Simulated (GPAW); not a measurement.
# BaF2 (P6_3/mmc): the F K absorption edge, part 2 of 4

How do site, polarisation and core hole shape the F K edge of BaF2 (P6_3/mmc)?

GPAW 26.7.0; X-ray absorption from dipole matrix elements to empty bands, plane-wave PAW LDA.

So far. Step 2 (The field without a hole): The mesh shows a gap of 5.65 eV, so the hole is first treated in a charged cell, without the excited electron. Step 3 (Spectrum without a core hole, F atom 3): Main maxima below 24 eV (height): 1.8 eV (1.80), 4.2 eV (2.31), 7.0 eV (0.76), 10.8 eV (1.61) and 21.1 eV (0.91). A K edge sees empty p states on the absorber.

**4. Spectrum without a core hole, F atom 5**

Without a hole the spectrum is the empty density of states of the right symmetry on the absorber, weighted by matrix elements. It needs only the small cell and serves as the baseline. The data set with a hole of occupation 0 only carries the core orbital.

The absorber has 2 F at 3.01 Å, 2 Ba at 3.01 Å, 1 F at 3.01 Å, 2 Ba at 3.01 Å, 1 F at 3.01 Å, 1 Ba at 3.01 Å, 2 F at 3.01 Å, 1 Ba at 3.01 Å and 2 F at 3.11 Å (14-fold, site symmetry -3m).

Input file xas.py:

```python
import numpy as np
from ase import Atoms
from ase.parallel import parprint, paropen
from gpaw import GPAW, PW, FermiDirac, Mixer, MixerDif, setup_paths
from gpaw.test import gen
setup_paths.insert(0, '.')
gen('F', name='nch1s', xcname='LDA', corehole=(1, 0, 0), write_xml=True)
from gpaw.mpi import world
world.barrier()

atoms = Atoms('Ba2F4',
    cell=[[4.45539047, 0, 0],
     [-2.22769523, 3.85848133, 0],
     [0, 0, 6.21667]],
    scaled_positions=[[0.66666667, 0.33333333, 0.75],
     [0.33333333, 0.66666667, 0.25],
     [0.33333333, 0.66666667, 0.75],
     [0.66666667, 0.33333333, 0.25],
     [0, 0, 0],
     [0, 0, 0.5]],
    pbc=True)
atoms.calc = calc = GPAW(legacy_gpaw=True, mode=PW(500), xc='LDA', setups={4: 'nch1s'},
    kpts={'size': (7, 7, 4), 'gamma': True}, occupations=FermiDirac(0.02),
    charge=0, mixer=Mixer(0.1, 5, 50), maxiter=150,
    convergence={'density': 0.0001}, txt='scf.txt')
energy = atoms.get_potential_energy() + calc.get_reference_energy()
ef = calc.get_fermi_level()
out = dict(energy=energy, fermi=ef, forces=atoms.get_forces().tolist())
parprint(f'all-electron energy {energy:.4f} eV, Fermi level {ef:.4f} eV')
ev = np.array([[calc.get_eigenvalues(k, s) for k in range(len(calc.get_ibz_k_points()))] for s in range(calc.get_number_of_spins())])
out['homo'], out['lumo'], out['counts'] = ev[ev < ef].max(), ev[ev > ef].min(), sorted(set((ev < ef).sum((0, 2)).tolist()))
out['filled'] = (ev[:, 0] < ef).sum(1).tolist()

from ase.units import Ha
from gpaw.xas import dipole_matrix_elements
nb = int(calc.get_number_of_electrons() / 2) + 67
top, nb = nb, nb + 8 + nb // 12
nscf = calc.fixed_density(kpts={'size': (6, 6, 4), 'gamma': True}, nbands=nb,
    convergence={'bands': top, 'eigenstates': 1e-5}, maxiter=60, txt='nscf.txt')
cell = atoms.cell.array
ops = [cell.T @ U.T @ np.linalg.inv(cell.T) for U in nscf.wfs.kd.symmetry.op_scc]
filled = [24]  # bands filled in the ground state, by spin
E = np.arange(-25, 34, 0.1)
fwhm = np.interp(E, [4, 25], [0.9, 3.5])
Y, X, zero, highest = 0, 0, 1e9, 1e9
for spin in range(nscf.get_number_of_spins()):
    wfs = nscf.wfs
    A = dipole_matrix_elements(wfs.setups[4])
    eps = np.zeros((wfs.kd.nibzkpts, nb))
    d = np.zeros((3, A.shape[1], wfs.kd.nibzkpts, nb), complex)
    for kpt in wfs.kpt_u:
        if kpt.s == spin and 4 in kpt.P_ani:
            eps[kpt.k] = kpt.eps_n * Ha
            d[:, :, kpt.k] = (kpt.weight * wfs.nspins / 2) ** 0.5 * np.inner(A, kpt.P_ani[4])
    world.sum(eps)
    world.sum(d)
    T = np.einsum('amkn,bmkn->abkn', d, d.conj()).real
    T = sum(np.einsum('ai,ijkn,bj->abkn', R, T, R) for R in ops) / len(ops)
    empty = np.ones_like(eps, bool) & (np.arange(nb) >= filled[spin])
    zero, highest = min(zero, eps[empty].min()), min(highest, eps[:, top - 1].min())
    lines = [(eps, T, empty)] if spin == 0 else lines + [(eps, T, empty)]
for eps, T, empty in lines:
    f = np.einsum('aakn->akn', T).reshape(3, -1)
    x = eps.ravel() - zero
    w = np.interp(x, E, fwhm) / 2.35482
    g = np.exp(-0.5 * ((E[:, None] - x) / w) ** 2) / (w * (2 * np.pi) ** 0.5)
    Y = Y + (f * empty.ravel()) @ g.T
    X = X + (f * ~empty.ravel()) @ g.T
out.update(E=E.round(2).tolist(), xas=Y.tolist(), xes=X.tolist(), zero=zero, valid=highest - zero, nk=len(eps), nb=nb)
for i in range(0, len(E), 10):
    parprint(f'{E[i]:7.2f}', *(f'{v:10.3e}' for v in Y[:, i]))
import json
with paropen('out.json', 'w') as f:
    json.dump(out, f)
```

The run is started by

```bash
OMP_NUM_THREADS=1 mpirun -n 4 gpaw python xas.py
```

Numbers of over 12 decimals in the logs are rounded to 6 here.

The log of the run:

```text
Input parameters:
  convergence: {density: 0.0001}
  kpts: {gamma: True,
         size: (7, 7, 4)}
  maxiter: 150
  mixer: {backend: pulay,
          beta: 0.1,
          method: separate,
          nmaxold: 5,
          weight: 50}
  mode: {ecut: 500.0,
         name: pw}
  occupations: {fixmagmom: False,
                name: fermi-dirac,
                width: 0.02}
  setups: {4: nch1s}

Initialize ...

[...]
*p    :     0.584993
*d    :     0.000000
--------------------------------

Diagonalizing with gridspacing h=0.050

state   all-electron     PAW
-------------------------------
2s:      -1.089490    -1.091166
2p:      -0.415007    -0.417133
*d:                    0.051257
*f:                    0.077758
-------------------------------
all-electron energy -453047.2603 eV, Fermi level 5.2334 eV
[...]
32.00  5.787e-05  5.787e-05  5.201e-05
  33.00  6.053e-05  6.053e-05  4.991e-05
[key lines of the parts left out:]
Converged after 22 iterations.
Dipole moment: (-0.000000, 0.000000, -0.000000) |e|*Ang
Free energy:    -35.878015
Fermi level: 5.23338
```

Wall time 4.1 min (4 MPI ranks of Arm Neoverse N1, shared host); peak memory 0.44 GiB; 16 min of CPU time.

The F K spectrum, F atom 5, no core hole (energy from the lowest empty level; intensity scaled to a mean of 1 over the first 20 eV; polarised curves are means over the symmetry-equivalent atoms):

| E (eV) | isotropic | ε ⊥ c | ε ∥ c |
| --- | --- | --- | --- |
| -2.0 | 0.00 | 0.00 | 0.00 |
| -1.5 | 0.00 | 0.00 | 0.00 |
| -1.0 | 0.00 | 0.00 | 0.00 |
| -0.5 | 0.00 | 0.00 | 0.00 |
| 0.0 | 0.03 | 0.04 | 0.00 |
| 0.5 | 0.18 | 0.27 | 0.01 |
| 1.0 | 0.65 | 0.95 | 0.04 |
| 1.5 | 1.28 | 1.83 | 0.17 |
| 2.0 | 1.46 | 1.94 | 0.50 |
| 2.5 | 1.53 | 1.70 | 1.20 |
| 3.0 | 1.61 | 1.32 | 2.20 |
| 3.5 | 1.98 | 1.40 | 3.14 |
| 4.0 | 2.18 | 1.63 | 3.28 |
| 4.5 | 1.86 | 2.02 | 1.54 |
| 5.0 | 1.33 | 1.64 | 0.71 |
| 5.5 | 0.71 | 0.80 | 0.51 |
| 6.0 | 0.69 | 0.82 | 0.43 |
| 6.5 | 0.98 | 1.20 | 0.55 |
| 7.0 | 1.11 | 1.31 | 0.72 |
| 7.5 | 1.00 | 1.10 | 0.81 |
| 8.0 | 0.89 | 0.91 | 0.85 |
| 8.5 | 0.93 | 0.94 | 0.92 |
| 9.0 | 1.11 | 1.09 | 1.13 |
| 9.5 | 1.29 | 1.19 | 1.50 |
| 10.0 | 1.36 | 1.13 | 1.83 |
| 10.5 | 1.31 | 1.01 | 1.91 |
| 11.0 | 1.19 | 0.94 | 1.70 |
| 11.5 | 1.05 | 0.91 | 1.34 |
| 12.0 | 0.92 | 0.86 | 1.04 |
| 12.5 | 0.83 | 0.80 | 0.89 |
| 13.0 | 0.78 | 0.76 | 0.83 |
| 13.5 | 0.77 | 0.77 | 0.75 |
| 14.0 | 0.76 | 0.83 | 0.63 |
| 14.5 | 0.75 | 0.89 | 0.49 |
| 15.0 | 0.73 | 0.90 | 0.39 |
| 15.5 | 0.69 | 0.87 | 0.35 |
| 16.0 | 0.67 | 0.82 | 0.38 |
| 16.5 | 0.67 | 0.78 | 0.45 |
| 17.0 | 0.67 | 0.74 | 0.53 |
| 17.5 | 0.67 | 0.70 | 0.60 |
| 18.0 | 0.67 | 0.67 | 0.68 |
| 18.5 | 0.70 | 0.67 | 0.75 |
| 19.0 | 0.73 | 0.70 | 0.79 |
| 19.5 | 0.76 | 0.74 | 0.80 |
| 20.0 | 0.77 | 0.77 | 0.78 |
| 20.5 | 0.77 | 0.79 | 0.74 |
| 21.0 | 0.76 | 0.78 | 0.71 |
| 21.5 | 0.75 | 0.77 | 0.70 |
| 22.0 | 0.75 | 0.77 | 0.71 |
| 22.5 | 0.77 | 0.78 | 0.75 |
| 23.0 | 0.81 | 0.82 | 0.79 |
| 23.5 | 0.85 | 0.86 | 0.83 |
| 24.0 | 0.89 | 0.90 | 0.86 |
| 24.5 | 0.91 | 0.92 | 0.89 |
| 25.0 | 0.91 | 0.91 | 0.92 |
| 25.5 | 0.90 | 0.88 | 0.96 |
| 26.0 | 0.89 | 0.84 | 1.00 |
| 26.5 | 0.88 | 0.81 | 1.04 |
| 27.0 | 0.88 | 0.78 | 1.07 |
| 27.5 | 0.88 | 0.77 | 1.08 |
| 28.0 | 0.88 | 0.78 | 1.09 |
| 28.5 | 0.90 | 0.80 | 1.09 |
| 29.0 | 0.92 | 0.84 | 1.09 |
| 29.5 | 0.96 | 0.89 | 1.09 |
| 30.0 | 1.00 | 0.96 | 1.10 |

Main maxima below 24 eV (height): 3.9 eV (2.20), 7.0 eV (1.11) and 10.0 eV (1.36). 

The same matrix elements for filled bands give the F K emission of F atom 5 (ground-state approximation; energy from the lowest empty level, largest value 1):

| E (eV) | emission |
| --- | --- |
| -24.00 | 0.00 |
| -23.25 | 0.00 |
| -22.50 | 0.00 |
| -21.75 | 0.00 |
| -21.00 | 0.00 |
| -20.25 | 0.00 |
| -19.50 | 0.00 |
| -18.75 | 0.00 |
| -18.00 | 0.00 |
| -17.25 | 0.00 |
| -16.50 | 0.00 |
| -15.75 | 0.00 |
| -15.00 | 0.00 |
| -14.25 | 0.00 |
| -13.50 | 0.00 |
| -12.75 | 0.00 |
| -12.00 | 0.00 |
| -11.25 | 0.00 |
| -10.50 | 0.00 |
| -9.75 | 0.00 |
| -9.00 | 0.00 |
| -8.25 | 0.05 |
| -7.50 | 0.10 |
| -6.75 | 0.59 |
| -6.00 | 0.84 |
| -5.25 | 0.09 |
| -4.50 | 0.00 |
| -3.75 | 0.00 |
| -3.00 | 0.00 |
| -2.25 | 0.00 |
| -1.50 | 0.00 |
| -0.75 | 0.00 |
| 0.00 | 0.00 |
| 0.75 | 0.00 |
| 1.50 | 0.00 |
| 2.25 | 0.00 |
| 3.00 | 0.00 |

Emission maxima: -6.2 eV (1.00).

**5. Supercell without a hole, the energy reference**

The photon energy needs a difference of total energies, so the cell and mesh of the coming hole run are first run without a hole.

Input file scf.py:

```python
import numpy as np
from ase import Atoms
from ase.parallel import parprint, paropen
from gpaw import GPAW, PW, FermiDirac, Mixer, MixerDif, setup_paths
from gpaw.test import gen
setup_paths.insert(0, '.')
gen('F', name='nch1s', xcname='LDA', corehole=(1, 0, 0), write_xml=True)
from gpaw.mpi import world
world.barrier()

atoms = Atoms('Ba6F12',
    cell=[[-4.45539047, 0, -6.21667],
     [2.22769523, 3.85848133, -6.21667],
     [2.22769523, -3.85848133, -6.21667]],
    scaled_positions=[[0.41666667, 0.08333333, 0.75],
     [0.75, 0.41666667, 0.08333333],
     [0.08333333, 0.75, 0.41666667],
     [0.91666667, 0.25, 0.58333333],
     [0.25, 0.58333333, 0.91666667],
     [0.58333333, 0.91666667, 0.25],
     [0.75, 0.08333333, 0.41666667],
     [0.08333333, 0.41666667, 0.75],
     [0.41666667, 0.75, 0.08333333],
     [0.58333333, 0.25, 0.91666667],
     [0.91666667, 0.58333333, 0.25],
     [0.25, 0.91666667, 0.58333333],
     [0, 0, 0],
     [0.33333333, 0.33333333, 0.33333333],
     [0.66666667, 0.66666667, 0.66666667],
     [0.83333333, 0.83333333, 0.83333333],
     [0.16666667, 0.16666667, 0.16666667],
     [0.5, 0.5, 0.5]],
    pbc=True)
atoms.calc = calc = GPAW(legacy_gpaw=True, mode=PW(500), xc='LDA', setups={6: 'nch1s'},
    kpts={'size': (3, 3, 3), 'gamma': True}, occupations=FermiDirac(0.02),
    charge=0, mixer=Mixer(0.1, 5, 50), maxiter=150,
    convergence={'density': 0.0001}, txt='scf.txt')
energy = atoms.get_potential_energy() + calc.get_reference_energy()
ef = calc.get_fermi_level()
out = dict(energy=energy, fermi=ef, forces=atoms.get_forces().tolist())
parprint(f'all-electron energy {energy:.4f} eV, Fermi level {ef:.4f} eV')
ev = np.array([[calc.get_eigenvalues(k, s) for k in range(len(calc.get_ibz_k_points()))] for s in range(calc.get_number_of_spins())])
out['homo'], out['lumo'], out['counts'] = ev[ev < ef].max(), ev[ev > ef].min(), sorted(set((ev < ef).sum((0, 2)).tolist()))
out['filled'] = (ev[:, 0] < ef).sum(1).tolist()
import json
with paropen('out.json', 'w') as f:
    json.dump(out, f)
```

The run is started by

```bash
OMP_NUM_THREADS=1 mpirun -n 4 gpaw python scf.py
```

The log of the run:

```text
Input parameters:
  convergence: {density: 0.0001}
  kpts: {gamma: True,
         size: (3, 3, 3)}
  maxiter: 150
  mixer: {backend: pulay,
          beta: 0.1,
          method: separate,
          nmaxold: 5,
          weight: 50}
  mode: {ecut: 500.0,
         name: pw}
  occupations: {fixmagmom: False,
                name: fermi-dirac,
                width: 0.02}
  setups: {6: nch1s}

Initialize ...

[...]
2s(2) :    -1.089490     1.062936
*s    :    -0.089490
2p(5) :    -0.415007     0.777410
*p    :     0.584993
*d    :     0.000000
--------------------------------

Diagonalizing with gridspacing h=0.050

state   all-electron     PAW
-------------------------------
2s:      -1.089490    -1.091166
2p:      -0.415007    -0.417133
*d:                    0.051257
*f:                    0.077758
-------------------------------
all-electron energy -1359141.7832 eV, Fermi level 5.2333 eV
[key lines of the parts left out:]
Converged after 20 iterations.
Dipole moment: (-0.000000, -0.000000, 0.000000) |e|*Ang
Free energy:   -107.636353
Fermi level: 5.23330
```

Run time: 2.8 min. Hardware: 4 MPI ranks; peak memory 0.38 GiB.

Reference energy: -1359141.783 eV with the cores included.

(Continued in part 3 of 4.)

[Banner, clock and machine lines of the logs are left out without a mark of their own.]

[Logs are printed without paths, hosts, clocks, repeated set-up lines and the standing remarks that a program may print on its own settings, such as how far it seeks lower states.]

[Hosts, paths, dates, database ids (printed as entryN), source tags and the programs' standing remarks are cut or masked in the printed files.]

[Lists of maxima count a maximum above −3 eV only where it reaches 4 % of the highest in the window and stands out from its surroundings by 2 % of it (1.5 % where it reaches 55 %); shoulders and weaker maxima are passed over, and of the rest the first, up to two pre-edge ones and the few strongest are named.]
